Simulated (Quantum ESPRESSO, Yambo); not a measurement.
# Excitons of PbS (Galena) on ever denser meshes, part 3 of 4

Aim: follow the lowest exciton of PbS (Galena) as the mesh is refined.

Quantum ESPRESSO 7.5 and Yambo 5.3.0; PBE and many-body steps on it, plane waves. Known limits of the many-body steps: not at the basis limit; model gap, bands may invert with spin-orbit coupling; mesh may overstate the screening; no spin-orbit coupling; coarse k mesh; bindings not settled in the k mesh.

So far. Step 8 (Triplet (no exchange term)): The lowest triplet lies at 0.554 eV; without spin-orbit coupling triplets are dark, so no spectrum is read. Step 9 (Empty states on the mesh, 6×6×6 mesh, 26 bands): On this mesh the gap is 0.368 eV.

The database entry behind the starting cell differs from later determinations by our own check (about 0.1 % short), so it need not match the best structure at ambient conditions.

### 11. k mesh (6×6×6)

This step: Bethe-Salpeter equation on PBE with a scissors shift, plane waves, norm-conserving pseudopotentials.

bse6.in reads:

```
optics
bss
bse
em1s
dipoles
rim_cut
RandQpts= 1000000
RandGvec= 1 RL
Chimod= "HARTREE"
BSKmod= "SEX"
BSEmod= "resonant"
BSSmod= "d"
BSENGexx= 20 Ry
BSENGBlk= 4 Ry
% BSEQptR
 1 | 1 |
%
% BSEBands
 12 | 18 |
%
% BEnRange
 0 | 3 | eV
%
% BDmRange
 0.1 | 0.1 | eV
%
BEnSteps= 61
% BLongDir
 1 | 0 | 0 |
%
% BndsRnXs
 5 | 26 |
%
NGsBlkXs= 4 Ry
% LongDrXs
 1 | 1 | 1 |
%
% KfnQP_E
 0.231 | 1.0 | 1.0 |
%
WRbsWF
FFTGvecs= 34 Ry
```

Command:

```sh
> OMP_NUM_THREADS=1 mpirun -n 4 yambo -F bse6.in -J bse6 -C bse6 > bse6.log
```

The program printed:

```text
 Yambo, version 5.3.0

 [02] CORE Variables Setup
 =========================

  [... cell, symmetries and grids as in the set-up ...]

  [02.05] Energies & Occupations
  ==============================

  [X] === General ===
  [X] Electronic Temperature                        :  0.000000  0.000000 [eV K]
  [X] Bosonic    Temperature                        :  0.000000  0.000000 [eV K]
  [X] Finite Temperature mode                       : no
  [X] El. density                                   :  0.53669E+24 [cm-3]
  [X] Fermi Level                                   :  9.908065 [eV]

  [X] === Gaps and Widths ===
  [X] Conduction Band Min                           :  0.368214 [eV]
  [X] Valence Band Max                              :  0.000000 [eV]
  [X] Filled Bands                                  :  14
  [X] Empty Bands                                   :  15  26
  [X] Direct Gap                                    :  0.368214 [eV]
  [X] Direct Gap localized at k                     :   4
  [X] Indirect Gap                                  :  0.368214 [eV]
  [X] Indirect Gap between kpts                     :   4   4
  [X] Last valence band width                       :  3.438851 [eV]
  [X] 1st conduction band width                     :  4.848504 [eV]

 [03] Transferred momenta grid and indexing
 ==========================================

 [BZ sampling] Q-grid is User defined and/or read from the database

 IBZ Q-points                                      :  16
 BZ  Q-points                                      :  216

 K/Q-points units:
 rlu = crystal or reduced units; cc = cartesian coordinates; iku = interal k-units

 Q [ 1]         [rlu]:  0.000000  0.000000  0.000000
 Q [ 2]         [rlu]: -0.37512E-17 -0.37512E-17  0.16667
[...]
Global Gauge                                     : length
  X matrix size                                    :   65
  X band range                                     :   5  26
  X e/h energy range                               : -1.000000 -1.000000 [eV]
  X Time ordering                                  : T
  X Hxc Kernel                                     : HARTREE
  X Drude frequency                                :  0.000000  0.000000
  X poles                                          :  100.0000 [o/o]
  RL vectors in the sum                            :  1291
  [r,Vnl] included                                 : yes
  Field direction                                  :  0.577350E-5  0.577350E-5  0.577350E-5
  BZ energy Double Grid                            : no
  BZ energy DbGd points                            : 0
  BZ Q point size factor                           : -1.000000
  X Optical Averaged directions                    : none

 [08] Bethe Salpeter Equation driver
 ===================================

  [08.01] Bethe Salpeter Equation @q1
  ===================================

   [08.01.01] Transition pre-analysis @q1
   ======================================

   [08.01.02] Transition Groups build-up @q1
   =========================================

   [BSK] Transition groups (total):   32
   [BSK] Size (resonant):  2592
   [BSK]         (total):  2592
   [BSK] N. of matrices :  1

   [08.01.03] Loading Dipoles @q1
   ==============================

   [08.01.04] Independent Particles properties @q1
   ===============================================

   ==========================================================

   [BSE] Exchange components :   537
   [BSE] Correlation components :    65   385

    [08.01.05.01] Screened interaction header I/O
    =============================================

    [08.01.05.02] Main kernel loop
    ==============================

    [08.01.05.03] Wave-Function Phases
    ==================================

    [BSE] WF phases found       :  64.54613 [o/o]

   [08.01.06] BSE solver(s) @q1
   ============================

   [08.01.07] Diago Solver @q1
   ===========================

 [11] Game Over & Game summary
```

This step gave:

* transitions in the window: 2592
* direct gap of the transition levels: 0.5992 eV
* lowest state: 0.5519 eV
* first strong exciton (over a fiftieth of the strongest listed): 0.5544 eV
* binding of the lowest state below the direct gap: 0.04735 eV
* Coulomb term of one mesh cell: 0.06846 eV

The binding is 0.69 times the screened Coulomb term of one mesh cell (0.07 eV), so it is not shown settled.

The lowest state lies at 0.552 eV, 0.047 eV under the direct gap.

The program warns that the window of bands cuts a degenerate level, which breaks the symmetry of states and spectrum.

### 12. Triplet (no exchange term)

bse7.in, as its differences from bse6.in of step 11:

```diff
@@ -12,3 +12,3 @@
 BSSmod= "d"
-BSENGexx= 20 Ry
+BSENGexx= 1 RL
 BSENGBlk= 4 Ry
```

Command:

```sh
> OMP_NUM_THREADS=1 mpirun -n 4 yambo -F bse7.in -J bse7,bse6_W -C bse7 > bse7.log
```

The program printed:

```text
 Yambo, version 5.3.0

 [02] CORE Variables Setup
 =========================

  [... cell, symmetries and grids as in the set-up ...]

  [02.05] Energies & Occupations
  ==============================

  [X] === General ===
  [X] Electronic Temperature                        :  0.000000  0.000000 [eV K]
  [X] Bosonic    Temperature                        :  0.000000  0.000000 [eV K]
  [X] Finite Temperature mode                       : no
  [X] El. density                                   :  0.53669E+24 [cm-3]
[...]
15.23885  16.55083

 [06] Dipoles
 ============

  [06.01] Setup: observables and procedures
  =========================================

  [WARNING] [r,Vnl^pseudo] included in position and velocity dipoles.

  [WARNING] In case H contains other non local terms, these are neglected

 [07] Static Dielectric Matrix
 =============================

    [08.01.05.02] Main kernel loop
    ==============================

    [08.01.05.03] Wave-Function Phases
    ==================================

    [BSE] WF phases found       :  64.54613 [o/o]

   [08.01.06] BSE solver(s) @q1
   ============================

   [08.01.07] Diago Solver @q1
   ===========================

 [11] Game Over & Game summary
```

The lowest triplet lies at 0.542 eV; without spin-orbit coupling triplets are dark, so no spectrum is read.

The program warns that the window of bands cuts a degenerate level, which breaks the symmetry of states and spectrum.

### 13. Empty states on the mesh, 8×8×8 mesh, 26 bands

This step: Quantum ESPRESSO 7.5; DFT, PBE, plane waves, norm-conserving pseudopotentials.

pw.in reads:

```
&control
  calculation = 'nscf'
  prefix = 'x'
  outdir = 'o'
  pseudo_dir = 'pseudo'
/
&system
  ibrav = 0
  nat = 2
  ntyp = 2
  ecutwfc = 76.0
  nbnd = 26
  force_symmorphic = .true.
/
&electrons
  conv_thr = 1e-9
  electron_maxstep = 80
  diago_full_acc = .true.
  diago_thr_init = 5e-6
/
ATOMIC_SPECIES
  Pb 207.2 Pb.upf
  S 32.06 S.upf
CELL_PARAMETERS angstrom
  0.0000000000 2.9657500000 2.9657500000
  2.9657500000 -0.0000000000 2.9657500000
  2.9657500000 2.9657500000 0.0000000000
ATOMIC_POSITIONS crystal
  Pb 0.0000000000 0.0000000000 0.0000000000
  S 0.5000000000 0.5000000000 0.5000000000
K_POINTS automatic
  8 8 8 0 0 0
```

Command:

```sh
> OMP_NUM_THREADS=1 mpirun -n 4 pw.x -nk 4 -in pw.in > pw.out
```

The program printed:

```text
[banner, memory and clock lines left out]
Program PWSCF v.7.5 starts

     Atomic positions and unit cell read from directory:
     o/x.save/

     Message from routine setup:
     using ibrav=0 with symmetry is DISCOURAGED, use correct ibrav instead

     G-vector sticks info

     bravais-lattice index     =            0
     lattice parameter (alat)  =       7.9259  a.u.
     unit-cell volume          =     352.0710 (a.u.)^3
     number of atoms/cell      =            2
     number of atomic types    =            2
     number of electrons       =        28.00
[...]
15.1248  16.6175  16.6175  16.6175  18.5810  18.9696  18.9696  19.2063
    29.9258  29.9258

          k = 0.0884 0.0884-0.0884 (  3900 PWs)   bands (ev):

[...]
28.1467  28.6146

          k = 0.1768 0.1768-0.1768 (  3927 PWs)   bands (ev):

[...]
-6.8932  -3.1849   2.4470   7.8971   7.8971   8.7386  12.2670  13.1267
    13.1267  16.7715  17.8292  17.8292  21.7995  21.9957  21.9957  22.7484
    26.1496  26.1496

          k = 0.2652 0.2652-0.2652 (  3909 PWs)   bands (ev):

     [... further k-points ...]

     highest occupied, lowest unoccupied level (ev):     9.9081   10.2763

     XML data file, pseudopotentials, collected wavefunctions
```

The job ended after 4.5 s (4 MPI ranks; peak memory 0.24 GiB).

This step gave:

* gap: 0.3682 eV
* k of the valence top: 0, 0, -0.5
* k of the conduction bottom: 0, 0, -0.5
* least direct gap: 0.3682 eV
* k points computed: 29
* lowest point of the top converged band, above the valence top: 15.01 eV

On this mesh the gap is 0.368 eV.

### 14. Conversion and set-up

This step: Yambo 5.3.0; conversion and set-up on PBE, plane waves, norm-conserving pseudopotentials.

Command:

```sh
> (cd o/x.save; p2y > p2y.log; mv SAVE ../..); yambo > setup.log
```

The program printed:

```text
 Yambo, version 5.3.0

 [02] CORE Variables Setup
 =========================

  [02.01] Unit cells
  ==================

  Cell kind             :  FCC
  Atoms in the cell     :  Pb  S
  number of Pb atoms    :  1
  number of S  atoms    :  1

  List of atomic masses
  Mass of Pb    :  207.2000
  Mass of S     :  32.06000

  List of atomic coordinates    : [cc]
  Pb1       :  0.000000  0.000000  0.000000  order 1
  S1       :  5.604455  5.604455  5.604455  order 2

  Alat factors          :  5.604455  5.604455  5.604455 [a.u.]
  Direct lattice volume :  352.0710 [a.u.]
[...]
Q [ 1]         [rlu]:  0.000000  0.000000  0.000000
 Q [ 2]         [rlu]:  0.21551E-17  0.21551E-17  0.12500
 Q [ 3]         [rlu]:  0.43103E-17  0.43103E-17  0.25000
[...]
Q [ 8]         [rlu]:  0.43103E-17  0.12500      0.37500
 Q [ 9]         [rlu]:  0.23727E-16  0.12500      0.50000
 Q [10]         [rlu]: -0.86205E-17  0.12500     -0.37500
     [... 17 further rows ...]
 Q [28]         [rlu]:  0.125000 -0.500000 -0.375000
 Q [29]         [rlu]:  0.250000 -0.500000 -0.250000

  [03.01] X indexes
  =================

   [03.01.01] Sigma indexes
   ========================

 [06] Game Over & Game summary
```

### 15. k mesh (8×8×8)

This step: Bethe-Salpeter equation on PBE with a scissors shift, plane waves, norm-conserving pseudopotentials.

bse9.in, as its differences from bse7.in of step 12:

```diff
@@ -12,3 +12,3 @@
 BSSmod= "d"
-BSENGexx= 1 RL
+BSENGexx= 20 Ry
 BSENGBlk= 4 Ry
@@ -18,3 +18,3 @@
 % BSEBands
- 12 | 18 |
+ 12 | 16 |
 %
```

Command:

```sh
> OMP_NUM_THREADS=1 mpirun -n 4 yambo -F bse9.in -J bse9 -C bse9 > bse9.log
```

The program printed:

```text
 Yambo, version 5.3.0

 [02] CORE Variables Setup
 =========================

  [... cell, symmetries and grids as in the set-up ...]

  [02.05] Energies & Occupations
  ==============================

  [X] === General ===
  [X] Electronic Temperature                        :  0.000000  0.000000 [eV K]
  [X] Bosonic    Temperature                        :  0.000000  0.000000 [eV K]
  [X] Finite Temperature mode                       : no
  [X] El. density                                   :  0.53669E+24 [cm-3]
[...]
[08.01.04] Independent Particles properties @q1
   ===============================================

   ==========================================================

   [BSE] Exchange components :   537
   [BSE] Correlation components :    65   385

    [08.01.05.01] Screened interaction header I/O
    =============================================

    [08.01.05.02] Main kernel loop
    ==============================

    [08.01.05.03] Wave-Function Phases
    ==================================

    [BSE] WF phases found       :  75.05747 [o/o]

   [08.01.06] BSE solver(s) @q1
   ============================

   [08.01.07] Diago Solver @q1
   ===========================

 [11] Game Over & Game summary
```

Numbers from this step:

* transitions in the window: 3072
* direct gap of the transition levels: 0.5992 eV
* lowest state: 0.5452 eV
* first strong exciton (over a fiftieth of the strongest listed): 0.5463 eV
* binding of the lowest state below the direct gap: 0.05399 eV
* Coulomb term of one mesh cell: 0.06917 eV

The binding is 0.78 times the screened Coulomb term of one mesh cell (0.07 eV), so it is not shown settled.

The lowest state lies at 0.545 eV, 0.054 eV under the direct gap.

Field along x; broadening 0.1 eV; transition window only. Limits: finite bands, cutoff and mesh; no spin-orbit coupling; exciton not shown settled in the k mesh. The ε₂ by photon energy; read off at these points:

| photon energy (eV) | BSE | no electron-hole interaction |
| --- | --- | --- |
| 0.00 | 0.683 | 0.538 |
| 0.10 | 0.912 | 0.698 |
| 0.20 | 1.33 | 0.975 |
| 0.30 | 2.23 | 1.52 |
| 0.40 | 4.67 | 2.82 |
| 0.50 | 11.6 | 6.68 |
| 0.55 | 14.0 | 10.5 |
| 0.60 | 11.0 | 13.0 |
| 0.70 | 4.52 | 6.65 |
| 0.85 | 1.91 | 2.16 |
| 0.95 | 1.46 | 1.43 |
| 1.05 | 1.31 | 1.15 |
| 1.15 | 1.33 | 1.06 |
| 1.25 | 1.48 | 1.09 |
| 1.35 | 1.83 | 1.23 |
| 1.45 | 2.53 | 1.54 |
| 1.55 | 4.22 | 2.22 |
| 1.65 | 9.09 | 4.01 |
| 1.75 | 14.5 | 8.92 |
| 1.85 | 8.27 | 8.58 |
| 1.95 | 6.57 | 4.85 |
| 2.05 | 9.43 | 4.73 |
| 2.15 | 17.2 | 7.74 |
| 2.30 | 16.2 | 10.9 |
| 2.40 | 15.4 | 10.1 |
| 2.50 | 14.9 | 8.72 |
| 2.60 | 24.1 | 9.00 |
| 2.70 | 45.2 | 15.5 |
| 2.80 | 40.9 | 24.9 |
| 2.90 | 46.3 | 25.6 |
| 2.95 | 47.2 | 29.4 |
| 3.00 | 45.3 | 33.4 |

The window of bands is narrower than in the first exciton run, so this row is not like for like with it.

The program warns that the window of bands cuts a degenerate level, which breaks the symmetry of states and spectrum.

### 16. Triplet (no exchange term)

bse10.in, as its differences from bse9.in of step 15:

```diff
@@ -12,3 +12,3 @@
 BSSmod= "d"
-BSENGexx= 20 Ry
+BSENGexx= 1 RL
 BSENGBlk= 4 Ry
```

Command:

```sh
> OMP_NUM_THREADS=1 mpirun -n 4 yambo -F bse10.in -J bse10,bse9_W -C bse10 > bse10.log
```

The program printed:

```text
 Yambo, version 5.3.0

 [02] CORE Variables Setup
 =========================

  [... cell, symmetries and grids as in the set-up ...]

  [02.05] Energies & Occupations
  ==============================

  [X] === General ===
  [X] Electronic Temperature                        :  0.000000  0.000000 [eV K]
  [X] Bosonic    Temperature                        :  0.000000  0.000000 [eV K]
  [X] Finite Temperature mode                       : no
  [X] El. density                                   :  0.53669E+24 [cm-3]
[...]
15.86839  17.90670

 [06] Dipoles
 ============

  [06.01] Setup: observables and procedures
  =========================================

  [WARNING] [r,Vnl^pseudo] included in position and velocity dipoles.

  [WARNING] In case H contains other non local terms, these are neglected

 [07] Static Dielectric Matrix
 =============================

    [08.01.05.02] Main kernel loop
    ==============================

    [08.01.05.03] Wave-Function Phases
    ==================================

    [BSE] WF phases found       :  75.05747 [o/o]

   [08.01.06] BSE solver(s) @q1
   ============================

   [08.01.07] Diago Solver @q1
   ===========================

 [11] Game Over & Game summary
```

The lowest triplet lies at 0.541 eV; without spin-orbit coupling triplets are dark, so no spectrum is read.

The program warns that the window of bands cuts a degenerate level, which breaks the symmetry of states and spectrum.

### 17. Empty states on the mesh, 10×10×10 mesh, 26 bands

This step: Quantum ESPRESSO 7.5; DFT, PBE, plane waves, norm-conserving pseudopotentials.

Edit pw.in of step 13 so:

```diff
@@ -31,2 +31,2 @@
 K_POINTS automatic
-  8 8 8 0 0 0
+  10 10 10 0 0 0
```

Command:

```sh
> OMP_NUM_THREADS=1 mpirun -n 4 pw.x -nk 4 -in pw.in > pw.out
```

The program printed:

```text
[banner, memory and clock lines left out]
Program PWSCF v.7.5 starts

     Atomic positions and unit cell read from directory:
     o/x.save/

     Message from routine setup:
     using ibrav=0 with symmetry is DISCOURAGED, use correct ibrav instead

     G-vector sticks info

     bravais-lattice index     =            0
     lattice parameter (alat)  =       7.9259  a.u.
     unit-cell volume          =     352.0710 (a.u.)^3
     number of atoms/cell      =            2
     number of atomic types    =            2
     number of electrons       =        28.00
[...]
15.1248  16.6175  16.6175  16.6175  18.5810  18.9696  18.9696  19.2063
    29.9258  29.9258

          k = 0.0707 0.0707-0.0707 (  3897 PWs)   bands (ev):

[...]
28.6074  29.0527

          k = 0.1414 0.1414-0.1414 (  3909 PWs)   bands (ev):

[...]
-6.8994  -3.3561   2.8595   7.8419   7.8419   8.4662  12.8840  13.5960
    13.5960  16.6218  17.4411  17.4411  20.9667  21.1278  21.1278  21.8935
    26.8580  27.1456

          k = 0.2121 0.2121-0.2121 (  3906 PWs)   bands (ev):

     [... further k-points ...]

     highest occupied, lowest unoccupied level (ev):     9.9081   10.2763

     XML data file, pseudopotentials, collected wavefunctions
```

Wall time 6.6 s (4 MPI ranks); peak memory 0.24 GiB.

Numbers from this step:

```
gap                                                           : 0.3682 eV
k of the valence top                                          : 0, 0, -0.5
k of the conduction bottom                                    : 0, 0, -0.5
least direct gap                                              : 0.3682 eV
k points computed                                             : 47
lowest point of the top converged band, above the valence top : 15.29 eV
```

On this mesh the gap is 0.368 eV.

### 18. Conversion and set-up

This step: Yambo 5.3.0; conversion and set-up on PBE, plane waves, norm-conserving pseudopotentials.

Command:

```sh
> (cd o/x.save; p2y > p2y.log; mv SAVE ../..); yambo > setup.log
```

The program printed:

```text
 Yambo, version 5.3.0

 [02] CORE Variables Setup
 =========================

  [02.01] Unit cells
  ==================

  Cell kind             :  FCC
  Atoms in the cell     :  Pb  S
  number of Pb atoms    :  1
  number of S  atoms    :  1

  List of atomic masses
  Mass of Pb    :  207.2000
  Mass of S     :  32.06000

  List of atomic coordinates    : [cc]
  Pb1       :  0.000000  0.000000  0.000000  order 1
  S1       :  5.604455  5.604455  5.604455  order 2

  Alat factors          :  5.604455  5.604455  5.604455 [a.u.]
  Direct lattice volume :  352.0710 [a.u.]
[...]
Q [ 1]         [rlu]:  0.000000  0.000000  0.000000
 Q [ 2]         [rlu]:  0.97510E-17  0.28121E-17  0.10000
 Q [ 3]         [rlu]:  0.41250E-17  0.41250E-17  0.20000
[...]
Q [ 8]         [rlu]:  0.82518E-17  0.10000      0.20000
 Q [ 9]         [rlu]:  0.26259E-17  0.10000      0.30000
 Q [10]         [rlu]:  0.19872E-16  0.10000      0.40000
     [... 35 further rows ...]
 Q [46]         [rlu]:  0.200000  0.400000 -0.300000
 Q [47]         [rlu]:  0.200000 -0.500000 -0.300000

  [03.01] X indexes
  =================

   [03.01.01] Sigma indexes
   ========================

 [06] Game Over & Game summary
```

(Continued in part 4 of 4.)

[Paths, hosts, dates, memory and timing lines, banners, echoed tables and standing remarks are left out of the program output.]

[Logs are printed without paths, hosts, clocks, repeated set-up lines and the standing remarks that a program may print on its own settings, such as how far it seeks lower states.]

[Runs of the session that timed out or met a known fault of the program may be left out.]

[Hosts, paths, dates, database ids (printed as entryN), source tags and the programs' standing remarks are cut or masked in the printed files.]
